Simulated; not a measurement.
# Collinear magnetic orders of BaV3O8, part 3 of 3

Wanted: the moments of BaV3O8 and the energy of each order that was tried.

Plane-wave spin-polarised DFT; first run at PBEsol with U = 3.2 eV on V d; each input names its own settings.

So far. Step 5 (Start 4: antiferro ++−−−+): The run ends ferromagnetic, with moments up to 0.683 μB; some typed moments fell under 0.15 μB. Step 6 (Run 5 (antiferro +++−−−)): The run ends antiferromagnetic, with moments up to 0.683 μB; some typed moments fell under 0.15 μB.

## (7) Run 6 (ferro ++++++)

Level of this step: PBEsol with U = 3.2 eV on V d; plane-wave spin-polarised DFT, collinear, default PAW files, self-consistent single point.

The same order again, its shells started from the orbital state of the lowest run.

input.yaml reads:

```yaml
crystal:
  lattice:
    - [7.4434163577, 0.0, 0.0]
    - [0.0, 5.54297361, 0.0]
    - [-2.4273227004, 0.0, 7.8800322176]
  atoms:
    - { symbol: Ba, position: [0.28483723, 0.25, 0.59680622] }
    - { symbol: Ba, position: [0.71516277, 0.75, 0.40319378] }
    - { symbol: V, position: [0.57157444, 0.75, 0.86404328], spin: 2.0 }
    - { symbol: V, position: [0.91575386, 0.25, 0.18115047], spin: 2.0 }
    - { symbol: V, position: [0.79418466, 0.25, 0.71919384], spin: 2.0 }
    - { symbol: V, position: [0.08424614, 0.75, 0.81884953], spin: 2.0 }
    - { symbol: V, position: [0.20581534, 0.75, 0.28080616], spin: 2.0 }
    - { symbol: V, position: [0.42842556, 0.25, 0.13595672], spin: 2.0 }
    - { symbol: O, position: [0.97548497, 0.50214424, 0.70033405] }
    - { symbol: O, position: [0.97548497, 0.99785576, 0.70033405] }
    - { symbol: O, position: [0.36605519, 0.99667292, 0.22678347] }
    - { symbol: O, position: [0.93225199, 0.25, 0.98574424] }
    - { symbol: O, position: [0.67075909, 0.75, 0.06996815] }
    - { symbol: O, position: [0.02451503, 0.00214424, 0.29966595] }
    - { symbol: O, position: [0.67317267, 0.25, 0.51461998] }
    - { symbol: O, position: [0.31901162, 0.75, 0.81341317] }
    - { symbol: O, position: [0.36605519, 0.50332708, 0.22678347] }
    - { symbol: O, position: [0.02451503, 0.49785576, 0.29966595] }
    - { symbol: O, position: [0.32682733, 0.75, 0.48538002] }
    - { symbol: O, position: [0.06774801, 0.75, 0.01425576] }
    - { symbol: O, position: [0.63394481, 0.49667292, 0.77321652] }
    - { symbol: O, position: [0.32924091, 0.25, 0.93003184] }
    - { symbol: O, position: [0.63394481, 0.00332708, 0.77321652] }
    - { symbol: O, position: [0.68098838, 0.25, 0.18658683] }
magnetization:
  spin_polarized: true
kpoints:
  mp_grid: { grid: [4, 4, 4] }
hamiltonian:
  xc: pbesol
  hubbard:
    occupation_matrices:
      a2_more:
        matrix:
          - [0.3743, -0.0041, 0.0, 0.0152, 0.0]
          - [-0.0041, 0.3358, 0.0, 0.0056, 0.0]
          - [0.0, 0.0, 0.3408, 0.0, 0.0163]
          - [0.0152, 0.0056, 0.0, 0.3089, 0.0]
          - [0.0, 0.0, 0.0163, 0.0, 0.3228]
      a2_less:
        matrix:
          - [0.3695, -0.0065, 0.0, 0.013, 0.0]
          - [-0.0065, 0.3147, 0.0, -0.0133, 0.0]
          - [0.0, 0.0, 0.3368, 0.0, 0.0172]
          - [0.013, -0.0133, 0.0, 0.2862, 0.0]
          - [0.0, 0.0, 0.0172, 0.0, 0.2932]
      a3_more:
        matrix:
          - [0.357, 0.0188, 0.0, 0.0037, 0.0]
          - [0.0188, 0.3379, 0.0, 0.0088, 0.0]
          - [0.0, 0.0, 0.3402, 0.0, -0.0148]
          - [0.0037, 0.0088, 0.0, 0.3123, 0.0]
          - [0.0, 0.0, -0.0148, 0.0, 0.3224]
      a3_less:
        matrix:
          - [0.3512, 0.0232, 0.0, 0.0005, 0.0]
          - [0.0232, 0.314, 0.0, 0.019, 0.0]
          - [0.0, 0.0, 0.3361, 0.0, -0.0114]
          - [0.0005, 0.019, 0.0, 0.3034, 0.0]
          - [0.0, 0.0, -0.0114, 0.0, 0.2845]
      a4_more:
        matrix:
          - [0.3577, -0.0323, 0.0, 0.0317, 0.0]
          - [-0.0323, 0.321, 0.0, 0.1432, 0.0]
          - [0.0, 0.0, 0.2603, 0.0, -0.0003]
          - [0.0317, 0.1432, 0.0, 0.9162, 0.0]
          - [0.0, 0.0, -0.0003, 0.0, 0.2704]
      a4_less:
        matrix:
          - [0.3151, -0.0437, 0.0, 0.0031, 0.0]
          - [-0.0437, 0.2263, 0.0, -0.0306, 0.0]
          - [0.0, 0.0, 0.2098, 0.0, 0.0066]
          - [0.0031, -0.0306, 0.0, 0.1039, 0.0]
          - [0.0, 0.0, 0.0066, 0.0, 0.2463]
      a5_more:
        matrix:
          - [0.3571, 0.0188, 0.0, 0.0037, 0.0]
          - [0.0188, 0.3379, 0.0, 0.0088, 0.0]
          - [0.0, 0.0, 0.3402, 0.0, -0.0148]
          - [0.0037, 0.0088, 0.0, 0.3123, 0.0]
          - [0.0, 0.0, -0.0148, 0.0, 0.3224]
      a5_less:
        matrix:
          - [0.3512, 0.0232, 0.0, 0.0005, 0.0]
          - [0.0232, 0.314, 0.0, 0.019, 0.0]
          - [0.0, 0.0, 0.3361, 0.0, -0.0114]
          - [0.0005, 0.019, 0.0, 0.3034, 0.0]
          - [0.0, 0.0, -0.0114, 0.0, 0.2845]
      a6_more:
        matrix:
          - [0.3577, -0.0323, 0.0, 0.0317, 0.0]
          - [-0.0323, 0.321, 0.0, 0.1432, 0.0]
          - [0.0, 0.0, 0.2603, 0.0, -0.0003]
          - [0.0317, 0.1432, 0.0, 0.9162, 0.0]
          - [0.0, 0.0, -0.0003, 0.0, 0.2704]
      a6_less:
        matrix:
          - [0.3151, -0.0437, 0.0, 0.0031, 0.0]
          - [-0.0437, 0.2263, 0.0, -0.0306, 0.0]
          - [0.0, 0.0, 0.2098, 0.0, 0.0066]
          - [0.0031, -0.0306, 0.0, 0.1039, 0.0]
          - [0.0, 0.0, 0.0066, 0.0, 0.2463]
      a7_more:
        matrix:
          - [0.3743, -0.0041, 0.0, 0.0152, 0.0]
          - [-0.0041, 0.3358, 0.0, 0.0056, 0.0]
          - [0.0, 0.0, 0.3408, 0.0, 0.0163]
          - [0.0152, 0.0056, 0.0, 0.3089, 0.0]
          - [0.0, 0.0, 0.0163, 0.0, 0.3228]
      a7_less:
        matrix:
          - [0.3695, -0.0065, 0.0, 0.013, 0.0]
          - [-0.0065, 0.3147, 0.0, -0.0133, 0.0]
          - [0.0, 0.0, 0.3368, 0.0, 0.0172]
          - [0.013, -0.0133, 0.0, 0.2862, 0.0]
          - [0.0, 0.0, 0.0172, 0.0, 0.2932]
    sites:
      - { site: 2, l: d, u_eff: 3.2, starting_ns: [{ spin: up, occupation_matrix: a2_more }, { spin: down, occupation_matrix: a2_less }] }
      - { site: 3, l: d, u_eff: 3.2, starting_ns: [{ spin: up, occupation_matrix: a3_more }, { spin: down, occupation_matrix: a3_less }] }
      - { site: 4, l: d, u_eff: 3.2, starting_ns: [{ spin: up, occupation_matrix: a4_more }, { spin: down, occupation_matrix: a4_less }] }
      - { site: 5, l: d, u_eff: 3.2, starting_ns: [{ spin: up, occupation_matrix: a5_more }, { spin: down, occupation_matrix: a5_less }] }
      - { site: 6, l: d, u_eff: 3.2, starting_ns: [{ spin: up, occupation_matrix: a6_more }, { spin: down, occupation_matrix: a6_less }] }
      - { site: 7, l: d, u_eff: 3.2, starting_ns: [{ spin: up, occupation_matrix: a7_more }, { spin: down, occupation_matrix: a7_less }] }
scf:
  occupations: { method: fermi_dirac, width: 0.05 }
  lower_state_search: "off"
checkpoint:
  write: ground.run
  compress: false
  write_wavefunctions: false
  write_every: 100000
```

The run is started by

```sh
$ dft run input.yaml --threads 32 --pin off --max-ram 143360MiB --backend cuda --events-out ev --progress --plain --runs-dir out
```

Numbers of over 12 decimals in the logs are rounded to 6 here.

Log:

```text
[...]
Crystal: 24 atoms, lattice volume = 325.120 Å³
Basis set: ecut = 420 eV, 6387 PW (Γ)
Bands: 127, of which v1, the nominal top of the filled ones, is band 97 counted from 1 (96 counted from 0)
Symmetry: 2 space group operations
k-points: 30 of 64 (time reversal used)
[...]
Starting moments: Σ|m| = 12 μB on 6 of 24 sites
[...]
Free energy (F): -38012.178718 eV
[...]
Internal energy: -38012.178718 eV  (E = F + TS)
E sigma→0 (E₀):  -38012.178718 eV
Entropy (-TS):   -0.000000 eV (-0.000 meV/atom)
Fermi energy:    8.022903 eV
[...]
--- Specified on-site occupations, and those of the state reported ---
  electrons in the specified blocks: 19.5381 specified, 19.5386 found
[...]
and 4 further, of a largest change up to 0.0001
Occupation matrices written to <dir>
[key lines of the parts left out:]
SCF converged after 20 iterations
Magnetization: 2.0000 μB (98.0000 up, 96.0000 down)
```

Run time: 3.4 s. Hardware: 1 × NVIDIA GB200 with 32 threads of Arm Neoverse V2, shared host; peak memory 1.7 GiB.

The run ends ferromagnetic, with moments up to 0.683 μB; some typed moments fell under 0.15 μB.

It ends on the same state as the earlier run of this order.

## (8) Run 7 (antiferro ++−+−−)

The same order again, its shells started from the orbital state of the lowest run.

Changes to input.yaml since step 7:

```diff
@@ -10,6 +10,6 @@
     - { symbol: V, position: [0.91575386, 0.25, 0.18115047], spin: 2.0 }
-    - { symbol: V, position: [0.79418466, 0.25, 0.71919384], spin: 2.0 }
+    - { symbol: V, position: [0.79418466, 0.25, 0.71919384], spin: -2.0 }
     - { symbol: V, position: [0.08424614, 0.75, 0.81884953], spin: 2.0 }
-    - { symbol: V, position: [0.20581534, 0.75, 0.28080616], spin: 2.0 }
-    - { symbol: V, position: [0.42842556, 0.25, 0.13595672], spin: 2.0 }
+    - { symbol: V, position: [0.20581534, 0.75, 0.28080616], spin: -2.0 }
+    - { symbol: V, position: [0.42842556, 0.25, 0.13595672], spin: -2.0 }
     - { symbol: O, position: [0.97548497, 0.50214424, 0.70033405] }
@@ -125,6 +125,6 @@
       - { site: 3, l: d, u_eff: 3.2, starting_ns: [{ spin: up, occupation_matrix: a3_more }, { spin: down, occupation_matrix: a3_less }] }
-      - { site: 4, l: d, u_eff: 3.2, starting_ns: [{ spin: up, occupation_matrix: a4_more }, { spin: down, occupation_matrix: a4_less }] }
+      - { site: 4, l: d, u_eff: 3.2, starting_ns: [{ spin: up, occupation_matrix: a4_less }, { spin: down, occupation_matrix: a4_more }] }
       - { site: 5, l: d, u_eff: 3.2, starting_ns: [{ spin: up, occupation_matrix: a5_more }, { spin: down, occupation_matrix: a5_less }] }
-      - { site: 6, l: d, u_eff: 3.2, starting_ns: [{ spin: up, occupation_matrix: a6_more }, { spin: down, occupation_matrix: a6_less }] }
-      - { site: 7, l: d, u_eff: 3.2, starting_ns: [{ spin: up, occupation_matrix: a7_more }, { spin: down, occupation_matrix: a7_less }] }
+      - { site: 6, l: d, u_eff: 3.2, starting_ns: [{ spin: up, occupation_matrix: a6_less }, { spin: down, occupation_matrix: a6_more }] }
+      - { site: 7, l: d, u_eff: 3.2, starting_ns: [{ spin: up, occupation_matrix: a7_less }, { spin: down, occupation_matrix: a7_more }] }
 scf:
```

Log:

```text
[...]
Crystal: 24 atoms, lattice volume = 325.120 Å³
Basis set: ecut = 420 eV, 6387 PW (Γ)
Bands: 127, of which v1, the nominal top of the filled ones, is band 97 counted from 1 (96 counted from 0)
Symmetry: 2 space group operations
[...]
k-points: 30 of 64 (time reversal used)
[...]
Free energy (F): -38012.178718 eV
[...]
Internal energy: -38012.178718 eV  (E = F + TS)
E sigma→0 (E₀):  -38012.178718 eV
Entropy (-TS):   -0.000000 eV (-0.000 meV/atom)
Fermi energy:    8.022903 eV
[...]
--- Specified on-site occupations, and those of the state reported ---
  electrons in the specified blocks: 19.5381 specified, 19.5386 found
[...]
and 4 further, of a largest change up to 0.0001
Occupation matrices written to <dir>
[key lines of the parts left out:]
SCF converged after 20 iterations
Magnetization: -2.0000 μB (96.0000 up, 98.0000 down)
```

It took 3.2 s on 1 × NVIDIA GB200 with 32 threads; peak memory 1.7 GiB.

The run ends ferromagnetic, with moments up to 0.683 μB; some typed moments fell under 0.15 μB.

It ends on the same state as the earlier run of this order.

## (9) Start 8: antiferro +−+−−+

The same order again, its shells started from the orbital state of the lowest run.

Changes to input.yaml since step 8:

```diff
@@ -9,7 +9,7 @@
     - { symbol: V, position: [0.57157444, 0.75, 0.86404328], spin: 2.0 }
-    - { symbol: V, position: [0.91575386, 0.25, 0.18115047], spin: 2.0 }
-    - { symbol: V, position: [0.79418466, 0.25, 0.71919384], spin: -2.0 }
-    - { symbol: V, position: [0.08424614, 0.75, 0.81884953], spin: 2.0 }
+    - { symbol: V, position: [0.91575386, 0.25, 0.18115047], spin: -2.0 }
+    - { symbol: V, position: [0.79418466, 0.25, 0.71919384], spin: 2.0 }
+    - { symbol: V, position: [0.08424614, 0.75, 0.81884953], spin: -2.0 }
     - { symbol: V, position: [0.20581534, 0.75, 0.28080616], spin: -2.0 }
-    - { symbol: V, position: [0.42842556, 0.25, 0.13595672], spin: -2.0 }
+    - { symbol: V, position: [0.42842556, 0.25, 0.13595672], spin: 2.0 }
     - { symbol: O, position: [0.97548497, 0.50214424, 0.70033405] }
@@ -124,7 +124,7 @@
       - { site: 2, l: d, u_eff: 3.2, starting_ns: [{ spin: up, occupation_matrix: a2_more }, { spin: down, occupation_matrix: a2_less }] }
-      - { site: 3, l: d, u_eff: 3.2, starting_ns: [{ spin: up, occupation_matrix: a3_more }, { spin: down, occupation_matrix: a3_less }] }
-      - { site: 4, l: d, u_eff: 3.2, starting_ns: [{ spin: up, occupation_matrix: a4_less }, { spin: down, occupation_matrix: a4_more }] }
-      - { site: 5, l: d, u_eff: 3.2, starting_ns: [{ spin: up, occupation_matrix: a5_more }, { spin: down, occupation_matrix: a5_less }] }
+      - { site: 3, l: d, u_eff: 3.2, starting_ns: [{ spin: up, occupation_matrix: a3_less }, { spin: down, occupation_matrix: a3_more }] }
+      - { site: 4, l: d, u_eff: 3.2, starting_ns: [{ spin: up, occupation_matrix: a4_more }, { spin: down, occupation_matrix: a4_less }] }
+      - { site: 5, l: d, u_eff: 3.2, starting_ns: [{ spin: up, occupation_matrix: a5_less }, { spin: down, occupation_matrix: a5_more }] }
       - { site: 6, l: d, u_eff: 3.2, starting_ns: [{ spin: up, occupation_matrix: a6_less }, { spin: down, occupation_matrix: a6_more }] }
-      - { site: 7, l: d, u_eff: 3.2, starting_ns: [{ spin: up, occupation_matrix: a7_less }, { spin: down, occupation_matrix: a7_more }] }
+      - { site: 7, l: d, u_eff: 3.2, starting_ns: [{ spin: up, occupation_matrix: a7_more }, { spin: down, occupation_matrix: a7_less }] }
 scf:
```

Log:

```text
[...]
Crystal: 24 atoms, lattice volume = 325.120 Å³
Basis set: ecut = 420 eV, 6387 PW (Γ)
Bands: 127, of which v1, the nominal top of the filled ones, is band 97 counted from 1 (96 counted from 0)
Symmetry: 2 space group operations
[...]
k-points: 30 of 64 (time reversal used)
[...]
Free energy (F): -38012.178516 eV
[...]
Internal energy: -38012.178516 eV  (E = F + TS)
E sigma→0 (E₀):  -38012.178516 eV
Entropy (-TS):   -0.000000 eV (-0.000 meV/atom)
Fermi energy:    8.038479 eV
[...]
--- Specified on-site occupations, and those of the state reported ---
  electrons in the specified blocks: 19.5381 specified, 19.5385 found
[...]
and 4 further, of a largest change up to 0.0002
Occupation matrices written to <dir>
[key lines of the parts left out:]
SCF converged after 20 iterations
Magnetization: -0.0000 μB (97.0000 up, 97.0000 down)
```

Wall time 3.4 s (1 × NVIDIA GB200 with 32 threads); peak memory 1.7 GiB; 10 s of CPU time.

The run ends antiferromagnetic, with moments up to 0.683 μB; some typed moments fell under 0.15 μB.

It ends on the same state as the earlier run of this order.

## (10) Energies of the orders

Lowest of the starts tried; no proof of the ground state; magnetic atoms are those with over 0.1 μB in the lowest state with moments; «order kept» is no where a typed moment turned over or fell under 0.15 μB. Ranking, by row:

```tsv
typed order	final state	order kept	energy over the lowest (meV an atom)	energy (meV a magnetic atom)	largest moment (μB)	net moment (μB a cell)	atoms
antiferro ++---+	ferromagnetic	no	0	0	0.683	-2	24
ferro ++++++	ferromagnetic	no	0	0	0.683	2	24
antiferro ++-+--	ferromagnetic	no	0	0	0.683	-2	24
antiferro +++---	antiferromagnetic	no	0.008	0.101	0.683	0	24
antiferro +-+--+	antiferromagnetic	no	0.008	0.101	0.683	0	24
```

## (11) Results

* lowest state found: ferromagnetic (typed antiferro ++−−−+)
* largest site moment in that state: 0.683 μB
* net moment a cell in that state: -2 μB
* next state: antiferromagnetic, 0.101 meV a magnetic atom higher

**Reading.** Of the runs that finished, the ferromagnetic state from the start «antiferro ++−−−+» lies lowest, with moments up to 0.683 μB, 0.10 meV a magnetic atom below the next, an antiferromagnetic state. The two lowest states lie so close that the mesh, the functional or spin–orbit coupling could swap them. A coupling run on the lowest state with moments reads a negative rotation (-3.2 meV a cell at q = (-0.50, 0.00, 0.00) of its cell, a point of a coarse mesh), so another order, collinear or not, may lie lower; for orders in the ranking the self-consistent energies outweigh this reading.

**Limits.** Only the starts of this study were tried, which is no proof of the ground state: further patterns and wavevectors are not in the ranking. The cell is a computed entry of a database, at its computed volume; whether it is the phase that this substance takes at low temperature was not checked, so the results belong to this structure alone. The program's own search for lower states was off in the run that this rests on.

[Logs and program files are shortened in this print: banners, set-up blocks, solver, clock and traceback lines can be left out without a mark of their own.]

[Logs are printed without paths, hosts, clocks, repeated set-up lines and the standing remarks that a program may print on its own settings, such as how far it seeks lower states.]

[Hosts, paths, dates, database ids (printed as entryN), source tags and the programs' standing remarks are cut or masked in the printed files.]

[Where a cell is said to come from a database of computed structures, the database is the Materials Project.]
